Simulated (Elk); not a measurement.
# Cost against accuracy in the optics of CaF2 (Fluorite)

How far do the settings move the optical read-outs of CaF2 (Fluorite)?

Method: DFT, PBE, all-electron APW+lo, Dirac cores, scalar-relativistic bands, independent-particle optical response without local fields, in Elk 11.2.3 (patched build).

Report form: the programs' logs are mostly left out.

### 1. Starting point

Symmetry: Fm-3m, No. 225, cubic system. Conventional cell: a = 5.462 Å, b = 5.462 Å, c = 5.462 Å, α = 90.00°, β = 90.00°, γ = 90.00°. Ca has 8 F at 2.37 Å nearest. Nearest to F lie 4 Ca at 2.37 Å. Farther neighbours and most contacts between anions are not listed.

### 2. Ground state

The self-consistent density comes first; it also tells whether there is a gap, which decides the occupations and the need for a Drude term.

This step: DFT, PBE, all-electron APW+lo, Dirac cores, scalar-relativistic bands, ground state (Elk 11.2.3 (patched build)).

Contents of elk.in:

```
tasks
  0
  120

xctype
  20

nempty
  9

lorbcnd
  .true.

rgkmax
  7.0

swidth
  0.0018375

maxscl
  100

epsengy
  1e-05

sppath
  './'

avec
  0.000000000000 5.160842046353 5.160842046353
  5.160842046353 0.000000000000 5.160842046353
  5.160842046353 5.160842046353 0.000000000000

atoms
  2
  'Ca.in'
  1
  0.000000000000 0.000000000000 0.000000000000   0.000 0.000 0.000
  'F.in'
  2
  0.750000000000 0.750000000000 0.750000000000   0.000 0.000 0.000
  0.250000000000 0.250000000000 0.250000000000   0.000 0.000 0.000

ngridk
  9 9 9
```

Command:

```
OMP_NUM_THREADS=4 elk
```

Wall time 7.8 s (4 threads of Arm Neoverse V2, shared host); peak memory 0.1 GiB; 25 s of CPU time.

Read-outs, printed or worked out from the files:

* total energy: -880.4 Ha
* Fermi energy: 0.4926 eV
* DOS at the Fermi level: 2.00e-9 states/eV/cell
* gap on the k-mesh: 7.359 eV
* direct gap on the mesh: 7.594 eV

There is a gap, 7.36 eV on this mesh (points off the mesh can give less), so no carriers' term is needed.

### 3. Independent particles

The spectrum is a sum over vertical transitions between filled and empty bands at the fixed density, so many empty bands are needed.

This step: DFT, PBE, all-electron APW+lo, Dirac cores, scalar-relativistic bands, independent-particle optical response without local fields (Elk 11.2.3 (patched build)).

Edit elk.in of step 2 so:

```diff
@@ -1,4 +1,6 @@
 tasks
-  0
-  120
+  121
+
+optcomp
+  1 1
 
@@ -17,9 +19,7 @@
 swidth
-  0.0018375
+  0.0055124
 
-maxscl
-  100
-
-epsengy
-  1e-05
+wplot
+  400 100 0
+  0.0 0.51449
```

Command:

```
OMP_NUM_THREADS=4 elk
```

Run time: 0.93 s. Hardware: 4 threads; peak memory 0.04 GiB.

Numbers from this step:

```
electronic dielectric constant ε∞, mean over x, y and z (by symmetry where fewer were run) : 2.217
```

Sum at mesh points, not converged in k; values under the direct gap are tails of Lorentzian lines. The Im ε, E ∥ x by photon energy; read off at these points:

photon energy (eV), Im ε, E ∥ x and a bar:
```
     0.00       0.00 
     0.50       0.00 
     1.00       0.00 
     1.50       0.00 
     2.00       0.00 
     2.50       0.01 
     3.00       0.01 
     3.50       0.01 
     4.00       0.01 
     4.50       0.01 
     5.00       0.02 
     5.50       0.02 
     6.00       0.03 
     6.50       0.04 
     7.00       0.06 
     7.50       0.13 #
     8.00       0.50 ###
     8.50       0.51 ###
     9.00       0.66 ####
     9.50       1.04 #######
    10.00       2.54 #################
    10.50       4.06 ##########################
    10.68       4.61 ##############################
    11.00       4.17 ###########################
    11.50       2.69 #################
    12.00       2.31 ###############
    12.50       2.20 ##############
    13.00       1.55 ##########
    13.50       0.92 ######
```

The Im ε, E ∥ x has its highest peak at 10.7 eV. 

### 4. Scissors of 0.25 eV

The gap is opened by hand; the transitions move up and the static response falls.

Edit elk.in of step 3 so:

```diff
@@ -25,2 +25,5 @@
 
+scissor
+  0.009187
+
 sppath
```

Command:

```
OMP_NUM_THREADS=4 elk
```

Run time: 0.93 s. Hardware: 4 threads; peak memory 0.04 GiB; 3.6 s of CPU time.

This step gave:

```
electronic dielectric constant ε∞, mean over x, y and z (by symmetry where fewer were run) : 2.196
```

The runs together. The Im ε by photon energy; read off at these points:

```csv
photon energy (eV),base run,scissors of 0.25 eV
0.00,0,0
0.50,0.00106,9.9e-4
1.00,0.00214,0.00200
1.50,0.00328,0.00306
2.00,0.00450,0.00420
2.50,0.00585,0.00545
3.00,0.00738,0.00685
3.50,0.00915,0.00847
4.00,0.0113,0.0104
4.50,0.0138,0.0127
5.00,0.0171,0.0156
5.50,0.0215,0.0193
6.00,0.0277,0.0245
6.50,0.0372,0.0320
7.00,0.0553,0.0446
7.50,0.127,0.0747
8.00,0.498,0.211
8.50,0.515,0.373
9.00,0.660,0.742
9.50,1.04,0.780
10.00,2.54,1.38
10.50,4.06,3.66
10.68,4.61,3.82
10.92,4.31,4.61
11.00,4.17,4.50
11.50,2.69,3.31
12.00,2.31,2.38
12.50,2.20,2.17
13.00,1.55,1.99
13.50,0.922,1.26
```

ε∞ goes from 2.22 to 2.20, at about the same cost with the bands' step included (this step alone took 0.93 s, against 0.93 s).

### 5. Scissors of 0.5 eV

Edit elk.in of step 4 so:

```diff
@@ -26,3 +26,3 @@
 scissor
-  0.009187
+  0.018375
```

Command:

```
OMP_NUM_THREADS=4 elk
```

Wall time 0.93 s (4 threads); peak memory 0.04 GiB.

This step gave:

- electronic dielectric constant ε∞, mean over x, y and z (by symmetry where fewer were run): 2.176

The runs together. The Im ε by photon energy; read off at these points:

```csv
photon energy (eV),base run,scissors of 0.5 eV
0.00,0,0
0.50,0.00106,9.3e-4
1.00,0.00214,0.00188
1.50,0.00328,0.00287
2.00,0.00450,0.00393
2.50,0.00585,0.00509
3.00,0.00738,0.00638
3.50,0.00915,0.00786
4.00,0.0113,0.00958
4.50,0.0138,0.0117
5.00,0.0171,0.0142
5.50,0.0215,0.0175
6.00,0.0277,0.0218
6.50,0.0372,0.0280
7.00,0.0553,0.0375
7.50,0.127,0.0556
8.00,0.498,0.127
8.50,0.515,0.500
9.00,0.660,0.515
9.50,1.04,0.661
10.00,2.54,1.04
10.50,4.06,2.55
10.68,4.61,3.44
11.00,4.17,4.06
11.16,3.70,4.61
11.50,2.69,4.17
12.00,2.31,2.69
12.50,2.20,2.31
13.00,1.55,2.20
13.50,0.922,1.55
```

ε∞ goes from 2.22 to 2.18, at about the same cost with the bands' step included (this step alone took 0.93 s, against 0.93 s).

### 6. Scissors of 0.75 eV

Edit elk.in of step 5 so:

```diff
@@ -26,3 +26,3 @@
 scissor
-  0.018375
+  0.027562
```

Command:

```
OMP_NUM_THREADS=4 elk
```

Wall time 0.93 s (4 threads); peak memory 0.04 GiB; 3.6 s of CPU time.

Numbers from this step:

| Property | Result |
| --- | --- |
| electronic dielectric constant ε∞, mean over x, y and z (by symmetry where fewer were run) | 2.156 |

The runs together. The Im ε by photon energy; read off at these points:

```csv
photon energy (eV),base run,scissors of 0.75 eV
0.00,0,0
0.50,0.00106,8.7e-4
1.00,0.00214,0.00176
1.50,0.00328,0.00269
2.00,0.00450,0.00368
2.50,0.00585,0.00476
3.00,0.00738,0.00595
3.50,0.00915,0.00731
4.00,0.0113,0.00888
4.50,0.0138,0.0107
5.00,0.0171,0.0130
5.50,0.0215,0.0159
6.00,0.0277,0.0196
6.50,0.0372,0.0247
7.00,0.0553,0.0323
7.50,0.127,0.0449
8.00,0.498,0.0749
8.50,0.515,0.211
9.00,0.660,0.373
9.50,1.04,0.742
10.00,2.54,0.780
10.50,4.06,1.38
10.68,4.61,2.19
11.00,4.17,3.66
11.41,2.81,4.61
11.50,2.69,4.50
12.00,2.31,3.31
12.50,2.20,2.38
13.00,1.55,2.17
13.50,0.922,1.99
```

ε∞ goes from 2.22 to 2.16, at about the same cost with the bands' step included (this step alone took 0.93 s, against 0.93 s).

### 7. Scissors of 1 eV

Edit elk.in of step 6 so:

```diff
@@ -26,3 +26,3 @@
 scissor
-  0.027562
+  0.036749
```

Command:

```
OMP_NUM_THREADS=4 elk
```

Elapsed: 0.93 s, on 4 threads; peak memory 0.04 GiB; 3.6 s of CPU time.

Numbers from this step:

```
electronic dielectric constant ε∞, mean over x, y and z (by symmetry where fewer were run) : 2.137
```

The runs together. Im ε against photon energy; read off at these points:

```csv
photon energy (eV),base run,scissors of 1 eV
0.00,0,0
0.50,0.00106,8.2e-4
1.00,0.00214,0.00166
1.50,0.00328,0.00253
2.00,0.00450,0.00346
2.50,0.00585,0.00446
3.00,0.00738,0.00557
3.50,0.00915,0.00682
4.00,0.0113,0.00825
4.50,0.0138,0.00995
5.00,0.0171,0.0120
5.50,0.0215,0.0145
6.00,0.0277,0.0178
6.50,0.0372,0.0221
7.00,0.0553,0.0282
7.50,0.127,0.0377
8.00,0.498,0.0558
8.50,0.515,0.127
9.00,0.660,0.500
9.50,1.04,0.516
10.00,2.54,0.660
10.50,4.06,1.04
10.68,4.61,1.19
11.00,4.17,2.54
11.50,2.69,4.06
11.69,2.39,4.61
12.00,2.31,4.17
12.50,2.20,2.69
13.00,1.55,2.31
13.50,0.922,2.20
```

ε∞ goes from 2.22 to 2.14, at about the same cost with the bands' step included (this step alone took 0.93 s, against 0.93 s).

### 8. Scissors of 1.5 eV

A scissors shift moves all empty bands up rigidly, as a cheap stand-in for the quasiparticle correction.

Edit elk.in of step 7 so:

```diff
@@ -26,3 +26,3 @@
 scissor
-  0.036749
+  0.055124
```

Command:

```
OMP_NUM_THREADS=4 elk
```

Run time: 0.94 s. Hardware: 4 threads; peak memory 0.04 GiB.

This step gave:

```
electronic dielectric constant ε∞, mean over x, y and z (by symmetry where fewer were run) : 2.102
```

The runs together. Table of Im ε by photon energy; read off at these points:

```csv
photon energy (eV),base run,scissors of 1.5 eV
0.00,0,0
0.50,0.00106,7.3e-4
1.00,0.00214,0.00147
1.50,0.00328,0.00225
2.00,0.00450,0.00306
2.50,0.00585,0.00394
3.00,0.00738,0.00490
3.50,0.00915,0.00596
4.00,0.0113,0.00718
4.50,0.0138,0.00859
5.00,0.0171,0.0103
5.50,0.0215,0.0123
6.00,0.0277,0.0148
6.50,0.0372,0.0180
7.00,0.0553,0.0223
7.50,0.127,0.0284
8.00,0.498,0.0379
8.50,0.515,0.0560
9.00,0.660,0.127
9.50,1.04,0.499
10.00,2.54,0.516
10.50,4.06,0.660
10.68,4.61,0.734
11.00,4.17,1.04
11.50,2.69,2.54
12.00,2.31,4.06
12.18,2.17,4.61
12.50,2.20,4.17
13.00,1.55,2.69
13.50,0.922,2.31
```

ε∞ goes from 2.22 to 2.10, at about the same cost with the bands' step included (this step alone took 0.94 s, against 0.93 s).

### 9. Scissors of 2 eV

Edit elk.in of step 8 so:

```diff
@@ -26,3 +26,3 @@
 scissor
-  0.055124
+  0.073499
```

Command:

```
OMP_NUM_THREADS=4 elk
```

Elapsed: 0.93 s, on 4 threads; peak memory 0.04 GiB; 3.6 s of CPU time.

Numbers from this step:

| Quantity | Value |
| --- | --- |
| electronic dielectric constant ε∞, mean over x, y and z (by symmetry where fewer were run) | 2.068 |

The runs together. Im ε against photon energy; read off at these points:

```csv
photon energy (eV),base run,scissors of 2 eV
0.00,0,0
0.50,0.00106,6.5e-4
1.00,0.00214,0.00132
1.50,0.00328,0.00200
2.00,0.00450,0.00273
2.50,0.00585,0.00350
3.00,0.00738,0.00433
3.50,0.00915,0.00526
4.00,0.0113,0.00630
4.50,0.0138,0.00749
5.00,0.0171,0.00887
5.50,0.0215,0.0105
6.00,0.0277,0.0125
6.50,0.0372,0.0150
7.00,0.0553,0.0182
7.50,0.127,0.0225
8.00,0.498,0.0286
8.50,0.515,0.0381
9.00,0.660,0.0561
9.50,1.04,0.127
10.00,2.54,0.499
10.50,4.06,0.514
10.68,4.61,0.769
11.00,4.17,0.661
11.50,2.69,1.04
12.00,2.31,2.55
12.50,2.20,4.06
12.67,2.17,4.61
13.00,1.55,4.17
13.50,0.922,2.69
```

ε∞ goes from 2.22 to 2.07, at about the same cost with the bands' step included (this step alone took 0.93 s, against 0.93 s).

### 10. Scissors of 3 eV

Edit elk.in of step 9 so:

```diff
@@ -26,3 +26,3 @@
 scissor
-  0.073499
+  0.110248
```

Command:

```
OMP_NUM_THREADS=4 elk
```

Wall time 0.93 s (4 threads); peak memory 0.04 GiB.

Read-outs, printed or worked out from the files:

```
electronic dielectric constant ε∞, mean over x, y and z (by symmetry where fewer were run) : 2.008
```

The runs together. Im ε against photon energy; read off at these points:

```csv
photon energy (eV),base run,scissors of 3 eV
0.00,0,0
0.50,0.00106,5.3e-4
1.00,0.00214,0.00107
1.50,0.00328,0.00162
2.00,0.00450,0.00219
2.50,0.00585,0.00280
3.00,0.00738,0.00346
3.50,0.00915,0.00417
4.00,0.0113,0.00495
4.50,0.0138,0.00583
5.00,0.0171,0.00683
5.50,0.0215,0.00798
6.00,0.0277,0.00933
6.50,0.0372,0.0109
7.00,0.0553,0.0129
7.50,0.127,0.0154
8.00,0.498,0.0186
8.50,0.515,0.0228
9.00,0.660,0.0289
9.50,1.04,0.0384
10.00,2.54,0.0564
10.50,4.06,0.128
10.68,4.61,0.182
11.00,4.17,0.500
11.50,2.69,0.517
12.00,2.31,0.661
12.50,2.20,1.04
13.00,1.55,2.54
13.50,0.922,4.06
13.68,0.761,4.61
```

ε∞ goes from 2.22 to 2.01, at about the same cost with the bands' step included (this step alone took 0.93 s, against 0.93 s).

### 11. RPA with local fields

The induced potential is part of this response.

This step: DFT, PBE, all-electron APW+lo, Dirac cores, scalar-relativistic bands, RPA, optical limit (Elk 11.2.3 (patched build)).

Edit elk.in of step 10 so:

```diff
@@ -1,3 +1,9 @@
 tasks
-  121
+  320
+
+fxctype
+  1
+
+gmaxrf
+  2.0
 
@@ -25,5 +31,2 @@
 
-scissor
-  0.110248
-
 sppath
```

Command:

```
OMP_NUM_THREADS=4 elk
```

It took 76 s on 4 threads; peak memory 0.06 GiB.

This step gave:

* electronic dielectric constant ε∞, mean over x, y and z (by symmetry where fewer were run): 2.124

The runs together. Im ε against photon energy; read off at these points:

```csv
photon energy (eV),base run,RPA with local fields
0.00,0,-
0.50,0.00106,9.9e-4
1.00,0.00214,0.00200
1.50,0.00328,0.00307
2.00,0.00450,0.00422
2.50,0.00585,0.00548
3.00,0.00738,0.00691
3.50,0.00915,0.00858
4.00,0.0113,0.0106
4.50,0.0138,0.0130
5.00,0.0171,0.0161
5.50,0.0215,0.0202
6.00,0.0277,0.0261
6.50,0.0372,0.0352
7.00,0.0553,0.0525
7.50,0.127,0.122
8.00,0.498,0.489
8.50,0.515,0.497
9.00,0.660,0.633
9.50,1.04,0.940
10.00,2.54,2.13
10.50,4.06,3.70
10.68,4.61,4.41
10.71,4.59,4.43
11.00,4.17,4.21
11.50,2.69,2.71
12.00,2.31,2.23
12.50,2.20,2.08
13.00,1.55,1.55
13.50,0.922,0.934
```

ε∞ goes from 2.22 to 2.12, at 9.6 times the base run's time with the bands' step included (this step alone took 76 s, against 0.93 s).

### 12. RPA with local fields with scissors of 0.5 eV

Local fields let the induced charge screen the field inside the cell, which as a rule lowers ε, most along directions where the density is uneven.

Edit elk.in of step 11 so:

```diff
@@ -31,2 +31,5 @@
 
+scissor
+  0.018375
+
 sppath
```

Command:

```
OMP_NUM_THREADS=4 elk
```

The job ended after 75 s (4 threads; peak memory 0.06 GiB; 4.7 min of CPU time).

Numbers from this step:

| Property | Result |
| --- | --- |
| electronic dielectric constant ε∞, mean over x, y and z (by symmetry where fewer were run) | 2.086 |

The runs together. Table of Im ε by photon energy; read off at these points:

```csv
photon energy (eV),base run,RPA with local fields with scissors of 0.5 eV
0.00,0,-
0.50,0.00106,8.7e-4
1.00,0.00214,0.00176
1.50,0.00328,0.00269
2.00,0.00450,0.00368
2.50,0.00585,0.00476
3.00,0.00738,0.00598
3.50,0.00915,0.00736
4.00,0.0113,0.00899
4.50,0.0138,0.0109
5.00,0.0171,0.0133
5.50,0.0215,0.0164
6.00,0.0277,0.0205
6.50,0.0372,0.0263
7.00,0.0553,0.0354
7.50,0.127,0.0527
8.00,0.498,0.123
8.50,0.515,0.491
9.00,0.660,0.498
9.50,1.04,0.634
10.00,2.54,0.941
10.50,4.06,2.13
10.68,4.61,2.99
11.00,4.17,3.70
11.20,3.53,4.43
11.50,2.69,4.22
12.00,2.31,2.71
12.50,2.20,2.23
13.00,1.55,2.08
13.50,0.922,1.55
```

ε∞ goes from 2.22 to 2.09, at 9.5 times the base run's time with the bands' step included (this step alone took 75 s, against 0.93 s). Kernel and scissors change together here, so their effects are mixed.

### 13. RPA with local fields with scissors of 1 eV

Edit elk.in of step 12 so:

```diff
@@ -32,3 +32,3 @@
 scissor
-  0.018375
+  0.036749
```

Command:

```
OMP_NUM_THREADS=4 elk
```

The job ended after 74 s (4 threads; peak memory 0.06 GiB; 4.7 min of CPU time).

Numbers from this step:

```
electronic dielectric constant ε∞, mean over x, y and z (by symmetry where fewer were run) : 2.051
```

The runs together. The Im ε by photon energy; read off at these points:

```csv
photon energy (eV),base run,RPA with local fields with scissors of 1 eV
0.00,0,-
0.50,0.00106,7.7e-4
1.00,0.00214,0.00155
1.50,0.00328,0.00237
2.00,0.00450,0.00324
2.50,0.00585,0.00417
3.00,0.00738,0.00521
3.50,0.00915,0.00639
4.00,0.0113,0.00774
4.50,0.0138,0.00933
5.00,0.0171,0.0113
5.50,0.0215,0.0136
6.00,0.0277,0.0167
6.50,0.0372,0.0208
7.00,0.0553,0.0266
7.50,0.127,0.0356
8.00,0.498,0.0530
8.50,0.515,0.123
9.00,0.660,0.491
9.50,1.04,0.499
10.00,2.54,0.634
10.50,4.06,0.942
10.68,4.61,1.03
11.00,4.17,2.13
11.50,2.69,3.71
11.69,2.39,4.43
12.00,2.31,4.22
12.50,2.20,2.71
13.00,1.55,2.23
13.50,0.922,2.08
```

ε∞ goes from 2.22 to 2.05, at 9.4 times the base run's time with the bands' step included (this step alone took 74 s, against 0.93 s). Kernel and scissors change together here, so their effects are mixed.

### 14. The ladder

Times include the step that made the bands; memory is that of the last step alone.

Times are for 4 threads of Arm Neoverse V2, shared host. The runs compared:

```csv
no.,run,"electronic dielectric constant ε∞, mean over x, y and z (by symmetry where fewer were run)",time,memory (GiB)
1,independent particles,2.217,8.7 s,0.04
2,scissors of 0.25 eV,2.196,8.7 s,0.04
3,scissors of 0.5 eV,2.176,8.7 s,0.04
4,scissors of 0.75 eV,2.156,8.7 s,0.04
5,scissors of 1 eV,2.137,8.7 s,0.04
6,scissors of 1.5 eV,2.102,8.7 s,0.04
7,scissors of 2 eV,2.068,8.7 s,0.04
8,scissors of 3 eV,2.008,8.7 s,0.04
9,RPA with local fields,2.124,84 s,0.06
10,RPA with local fields with scissors of 0.5 eV,2.086,83 s,0.06
11,RPA with local fields with scissors of 1 eV,2.051,82 s,0.06
```

### 15. Outcome

```
electronic dielectric constant ε∞, mean over x, y and z (by symmetry where fewer were run) (independent particles) : 2.22
```

What this shows: ε∞ moves most in “scissors of 3 eV” (-9 %), “RPA with local fields with scissors of 1 eV” (-7 %) and “scissors of 2 eV” (-7 %). It changes by under 1 % in “scissors of 0.25 eV”. On the mesh the gap is 7.36 eV and the least direct gap 7.59 eV, so on this mesh the band edges lie at different points. Across the runs of step 14 the electronic dielectric constant ε∞, mean over x, y and z (by symmetry where fewer were run) runs from 2.01 (scissors of 3 eV) to 2.22 (independent particles), while the wall time spans a factor of 9.6. In the base spectrum excitons and phonon-assisted transitions are missing, and so are local fields; PBE gaps are as a rule too small, which pulls the onset down and ε∞ up. In the base run the sum runs over mesh points 0.22 Å⁻¹ apart with no interpolation, so peaks are partly noise of the mesh and static values carry its error.

[Machine, clock and banner lines and Python warnings are left out of the logs.]

[Logs are printed without paths, hosts, clocks, repeated set-up lines and the standing remarks that a program may print on its own settings, such as how far it seeks lower states.]

[Hosts, paths, dates, database ids (printed as entryN), source tags and the programs' standing remarks are cut or masked in the printed files.]
